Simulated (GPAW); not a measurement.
# Ag L₃ ELNES/XANES of AgO (C2/c) from DFT

Aim: the dependence of the Ag L₃ near-edge features of AgO (C2/c) on volume.

Main program and level: GPAW 26.7.0; X-ray absorption from dipole matrix elements to empty bands, plane-wave PAW LDA.

## (1) The structure

The structure is monoclinic, space group C2/c (No. 15). Conventional cell: a = 5.852 Å, b = 3.478 Å, c = 5.495 Å, α = 90.00°, β = 107.50°, γ = 90.00°. Nearest to Ag lie 4 O at 2.04 to 2.36 Å. O has 4 Ag at 2.04 to 2.36 Å nearest. Farther neighbours and most contacts between anions are not listed.

Coordinates:

```cif
data_structure
_symmetry_space_group_name_H-M 'C2/c'
_symmetry_Int_Tables_number 15
_cell_length_a 5.8520
_cell_length_b 3.4780
_cell_length_c 5.4950
_cell_angle_alpha 90.000
_cell_angle_beta 107.500
_cell_angle_gamma 90.000
_cell_volume 106.66
loop_
_atom_site_label
_atom_site_type_symbol
_atom_site_symmetry_multiplicity
_atom_site_Wyckoff_symbol
_atom_site_fract_x
_atom_site_fract_y
_atom_site_fract_z
_atom_site_occupancy
Ag1 Ag 4 c 0.25000 0.75000 0.50000 1
O1 O 4 e 0.50000 0.41600 0.75000 1
```

## (2) The field without a hole

The ground state comes first: it tells whether the system has a gap, which decides how the excited electron is treated.

scf.py reads:

```python
import numpy as np
from ase import Atoms
from ase.parallel import parprint, paropen
from gpaw import GPAW, PW, FermiDirac, Mixer, MixerDif, setup_paths
from gpaw.test import gen
setup_paths.insert(0, '.')
gen('Ag', name='nch2p', xcname='LDA', corehole=(2, 1, 0), write_xml=True)
from gpaw.mpi import world
world.barrier()

atoms = Atoms('Ag2O2',
    cell=[[2.926, -1.739, 0],
     [2.926, 1.739, 0],
     [-1.65237837, 0, 5.24067464]],
    scaled_positions=[[0.5, 0, 0.5],
     [0, 0.5, 0],
     [0.084, 0.916, 0.75],
     [0.916, 0.084, 0.25]],
    pbc=True)
atoms.calc = calc = GPAW(legacy_gpaw=True, mode=PW(500), xc='LDA', setups={0: 'nch2p'},
    kpts={'size': (8, 8, 5), 'gamma': True}, occupations=FermiDirac(0.05),
    charge=0, mixer=Mixer(0.1, 5, 50), maxiter=150,
    convergence={'density': 0.0001}, txt='scf.txt')
energy = atoms.get_potential_energy() + calc.get_reference_energy()
ef = calc.get_fermi_level()
out = dict(energy=energy, fermi=ef, forces=atoms.get_forces().tolist())
parprint(f'all-electron energy {energy:.4f} eV, Fermi level {ef:.4f} eV')
ev = np.array([[calc.get_eigenvalues(k, s) for k in range(len(calc.get_ibz_k_points()))] for s in range(calc.get_number_of_spins())])
out['homo'], out['lumo'], out['counts'] = ev[ev < ef].max(), ev[ev > ef].min(), sorted(set((ev < ef).sum((0, 2)).tolist()))
out['filled'] = (ev[:, 0] < ef).sum(1).tolist()
import json
with paropen('out.json', 'w') as f:
    json.dump(out, f)
```

Command:

```console
OMP_NUM_THREADS=1 mpirun -n 2 gpaw python scf.py
```

Numbers of over 12 decimals in the logs are rounded to 6 here.

What it wrote:

```text
Input parameters:
  convergence: {density: 0.0001}
  kpts: {gamma: True,
         size: (8, 8, 5)}
  maxiter: 150
  mixer: {backend: pulay,
          beta: 0.1,
          method: separate,
          nmaxold: 5,
          weight: 50}
  mode: {ecut: 500.0,
         name: pw}
  occupations: {fixmagmom: False,
                name: fermi-dirac,
                width: 0.05}
  setups: {0: nch2p}

Initialize ...

[... PAW data sets ...]

Reference energy: -292984.880644  # eV

Spin-paired calculation

[... convergence settings ...]
Symmetries present (total): 2
  [... symmetry matrices ...]

320 k-points: 8 x 8 x 5 Monkhorst-Pack grid + [1/16,1/16,0.000000]
162 k-points in the irreducible part of the Brillouin zone
       k-points in crystal coordinates                weights
   0:     0.00000000    0.00000000    0.00000000          1/320
   1:     0.00000000    0.00000000    0.20000000          2/320
   2:     0.00000000    0.00000000    0.40000000          2/320
   3:     0.00000000    0.12500000   -0.40000000          2/320
   4:     0.00000000    0.12500000   -0.20000000          2/320
   5:     0.00000000    0.12500000    0.00000000          2/320
   6:     0.00000000    0.12500000    0.20000000          2/320
   7:     0.00000000    0.12500000    0.40000000          2/320
   8:     0.00000000    0.25000000   -0.40000000          2/320
   9:     0.00000000    0.25000000   -0.20000000          2/320
          ...
 161:     0.50000000    0.50000000    0.40000000          2/320

Wave functions: Plane wave expansion
  Cutoff energy: 500.000 eV
  Number of coefficients (min, max): 1340, 1375
  Pulay-stress correction: 0.000000 eV/Ang^3 (de/decut=0.000000)
  Using FFTW library
  Wavefunction extrapolation:
    Improved wavefunction reuse through dual PAW basis

Occupation numbers: Fermi-Dirac:
  width: 0.0500  # eV

Eigensolver
   Davidson(niter=2)

Densities:
  Coarse grid: 18*18*30 grid
  Fine grid: 36*36*60 grid
  Total Charge: 0.000000

Density mixing:
  Method: separate
  Backend: pulay
  Linear mixing parameter: 0.1
  old densities: 5
  Width of damping distribution: 1.1
  Damping of long wavelength oscillations: 50

[... Hamiltonian set-up ...]
Number of atoms: 4
Number of atomic orbitals: 32
Number of bands in calculation: 32
Number of valence electrons: 46
Bands to converge: occupied

... initialized

Initializing position-dependent things.

Density initialized from atomic densities
Creating initial wave functions:
  32 bands from LCAO basis set

           O

       Ag

          AO

Atomic positions and initial magnetic moments

Positions:
   0 Ag     0.636811   -0.869500    2.620337    ( 0.0000,  0.0000,  0.0000)
   1 Ag     1.463000    0.869500    0.000000    ( 0.0000,  0.0000,  0.0000)
   2 O      1.686716    1.446848    3.930506    ( 0.0000,  0.0000,  0.0000)
   3 O      2.512905   -1.446848    1.310169    ( 0.0000,  0.0000,  0.0000)

Unit cell:
           periodic     x           y           z      points  spacing
  1. axis:    yes    2.926000   -1.739000    0.000000    18     0.1640
  2. axis:    yes    2.926000    1.739000    0.000000    18     0.1640
  3. axis:    yes   -1.652378    0.000000    5.240675    30     0.1747

  Lengths:   3.403762   3.403762   5.495000
  Angles:  104.980948 104.980948  61.448295

Effective grid spacing dv^(1/3) = 0.1764

iter:   1   -22.741536
iter:   2   -20.210578   -1.73  -1.26
iter:   3   -19.010050   -1.69  -1.41
iter:   4   -18.971444   -2.99  -1.69
iter:   5   -18.889870   -2.96  -1.87
iter:   6   -18.886874   -3.68  -2.52
iter:   7   -18.886438c  -4.43  -2.90
iter:   8   -18.886129c  -4.95  -3.22
iter:   9   -18.886037c  -5.63  -3.42
iter:  10   -18.886037c  -7.41c -4.00c

Converged after 10 iterations.

Dipole moment: (0.000000, -0.000000, -0.000000) |e|*Ang

Energy contributions relative to reference atoms: (reference = -292984.880644)

Kinetic:         +4.005065
Potential:       -6.625519
External:        +0.000000
XC:             -16.382425
Entropy (-ST):   -0.015735
Local:           +0.124709
SIC:             +0.000000
--------------------------
Free energy:    -18.893904
Extrapolated:   -18.886037

Showing only first 2 kpts
 Kpt  Band  Eigenvalues  Occupancy
  0    21      4.00907    2.00000
  0    22      5.01101    1.99809
  0    23      6.36319    0.00000
  0    24      7.01067    0.00000

  1    21      3.77953    2.00000
  1    22      5.31169    1.43768
  1    23      6.18694    0.00000
  1    24      7.35000    0.00000

Fermi level: 5.35862

No gap
No difference between direct/indirect transitions

Forces in eV/Ang:
  0 Ag    0.00000    0.00000    0.00000
  1 Ag    0.00000    0.00000    0.00000
  2 O    -0.00000   -0.24398    0.00000
  3 O     0.00000    0.24398   -0.00000
Scalar-relativistic atomic LDA calculation for Ag (Silver, Z=47)
Core hole in 2p state (2p occupation: 6.0)
750 radial gridpoints.
|------------------------------------------------|
|------------------------------------------------|
[... the atom generator's iteration count ...]

Energy contributions:
-------------------------
Kinetic:    +5510.000836
XC:          -144.101411
Potential: -10674.873107
-------------------------
Total:      -5308.973682

state      eigenvalue         ekin         rmax
-----------------------------------------------
1s^2.0 :  -928.776947  1179.357643        0.020
2s^2.0 :  -136.824728   242.894140        0.114
2p^6.0 :  -122.903624   232.029195        0.091
3s^2.0 :   -25.066491    67.390895        0.333
3p^6.0 :   -20.478896    62.614659        0.326
3d^10.0:   -13.189680    56.492786        0.273
4s^2.0 :    -3.490816    17.123243        0.822
4p^6.0 :    -2.156374    14.169811        0.875
4d^10.0:    -0.281652     7.720670        1.037
5s^1.0 :    -0.173029     1.452445        2.486
5p^0.0 :    -0.031010     0.511555        3.670
-----------------------------------------------
(units: Bohr and Hartree)

Generating PAW setup
Kinetic energy of the core from tauc = 5480.834994470543
Cutoffs:
rc(s)=2.430
rc(p)=2.510
rc(d)=2.230
rc(vbar)=2.460
rc(comp)=2.370
rc(nct)=2.510

Kinetic energy of the core states: 5346.322821
Charge: 0.0
Core electrons: 30.0
Valence electrons: 17.0
Pseudo-core charge: 0.069447
Shape function alpha=1.780
Pseudo-electron charge 6.189384
state    eigenvalue         norm
--------------------------------
5s(1) :    -0.173029     1.052842
*s    :     0.826971
4p(6) :    -2.156374     0.098157
5p(0) :    -0.031010     1.000632
4d(10):    -0.281652     0.447815
*d    :     0.718348
--------------------------------

Diagonalizing with gridspacing h=0.050

state   all-electron     PAW
-------------------------------
5s:      -0.173029    -0.173164
4p:      -2.156374    -2.156890
4d:      -0.281652    -0.282465
*f:                    0.070818
-------------------------------
all-electron energy -293003.7667 eV, Fermi level 5.3586 eV
```

The job ended after 63 s (2 MPI ranks of Arm Neoverse V1, shared host; peak memory 0.26 GiB).

The mesh shows no gap, so the system is treated as a metal and the core electron is put at the Fermi level (neutral cell).

## (3) Reference energy of the supercell

The photon energy needs a difference of total energies, so the cell and mesh of the coming hole run are first run without a hole.

Changes to scf.py since step 2:

```diff
@@ -10,13 +10,21 @@
 
-atoms = Atoms('Ag2O2',
-    cell=[[2.926, -1.739, 0],
-     [2.926, 1.739, 0],
-     [-1.65237837, 0, 5.24067464]],
-    scaled_positions=[[0.5, 0, 0.5],
-     [0, 0.5, 0],
-     [0.084, 0.916, 0.75],
-     [0.916, 0.084, 0.25]],
+atoms = Atoms('Ag6O6',
+    cell=[[-1.65237837, 0, 5.24067464],
+     [5.852, 0, 0],
+     [2.926, 5.217, 0]],
+    scaled_positions=[[0.5, 0.33333333, 0.83333333],
+     [0.5, 0.66666667, 0.16666667],
+     [0.5, 0, 0.5],
+     [0, 0.16666667, 0.16666667],
+     [0, 0.5, 0.5],
+     [0, 0.83333333, 0.83333333],
+     [0.75, 0.36133333, 0.27733333],
+     [0.75, 0.69466667, 0.61066667],
+     [0.75, 0.028, 0.944],
+     [0.25, 0.63866667, 0.72266667],
+     [0.25, 0.972, 0.056],
+     [0.25, 0.30533333, 0.38933333]],
     pbc=True)
 atoms.calc = calc = GPAW(legacy_gpaw=True, mode=PW(500), xc='LDA', setups={0: 'nch2p'},
-    kpts={'size': (8, 8, 5), 'gamma': True}, occupations=FermiDirac(0.05),
+    kpts={'size': (3, 4, 4), 'gamma': True}, occupations=FermiDirac(0.1),
     charge=0, mixer=Mixer(0.1, 5, 50), maxiter=150,
```

What it wrote:

```text
Input parameters:
  convergence: {density: 0.0001}
  kpts: {gamma: True,
         size: (3, 4, 4)}
  maxiter: 150
  mixer: {backend: pulay,
          beta: 0.1,
          method: separate,
          nmaxold: 5,
          weight: 50}
  mode: {ecut: 500.0,
         name: pw}
  occupations: {fixmagmom: False,
                name: fermi-dirac,
                width: 0.1}
  setups: {0: nch2p}

Initialize ...

[...]
*s    :     0.826971
4p(6) :    -2.156374     0.098157
5p(0) :    -0.031010     1.000632
4d(10):    -0.281652     0.447815
*d    :     0.718348
--------------------------------

Diagonalizing with gridspacing h=0.050

state   all-electron     PAW
-------------------------------
5s:      -0.173029    -0.173164
4p:      -2.156374    -2.156890
4d:      -0.281652    -0.282465
*f:                    0.070818
-------------------------------
all-electron energy -879011.2497 eV, Fermi level 5.3565 eV
[key lines of the parts left out:]
Converged after 11 iterations.
Dipole moment: (-0.000000, -0.000000, -0.000000) |e|*Ang
Free energy:    -56.717461
Fermi level: 5.35651
```

It took 1.8 min on 2 MPI ranks; peak memory 0.37 GiB.

Reference energy: -879011.250 eV with the cores included.

(Continued in part 2 of 3.)

[Banner, clock and machine lines of the logs are left out without a mark of their own.]

[Logs are printed without paths, hosts, clocks, repeated set-up lines and the standing remarks that a program may print on its own settings, such as how far it seeks lower states.]

[Hosts, paths, dates, database ids (printed as entryN), source tags and the programs' standing remarks are cut or masked in the printed files.]

[Lists of maxima count a maximum above −3 eV only where it reaches 4 % of the highest in the window and stands out from its surroundings by 2 % of it (1.5 % where it reaches 55 %); shoulders and weaker maxima are passed over, and of the rest the first, up to two pre-edge ones and the few strongest are named.]
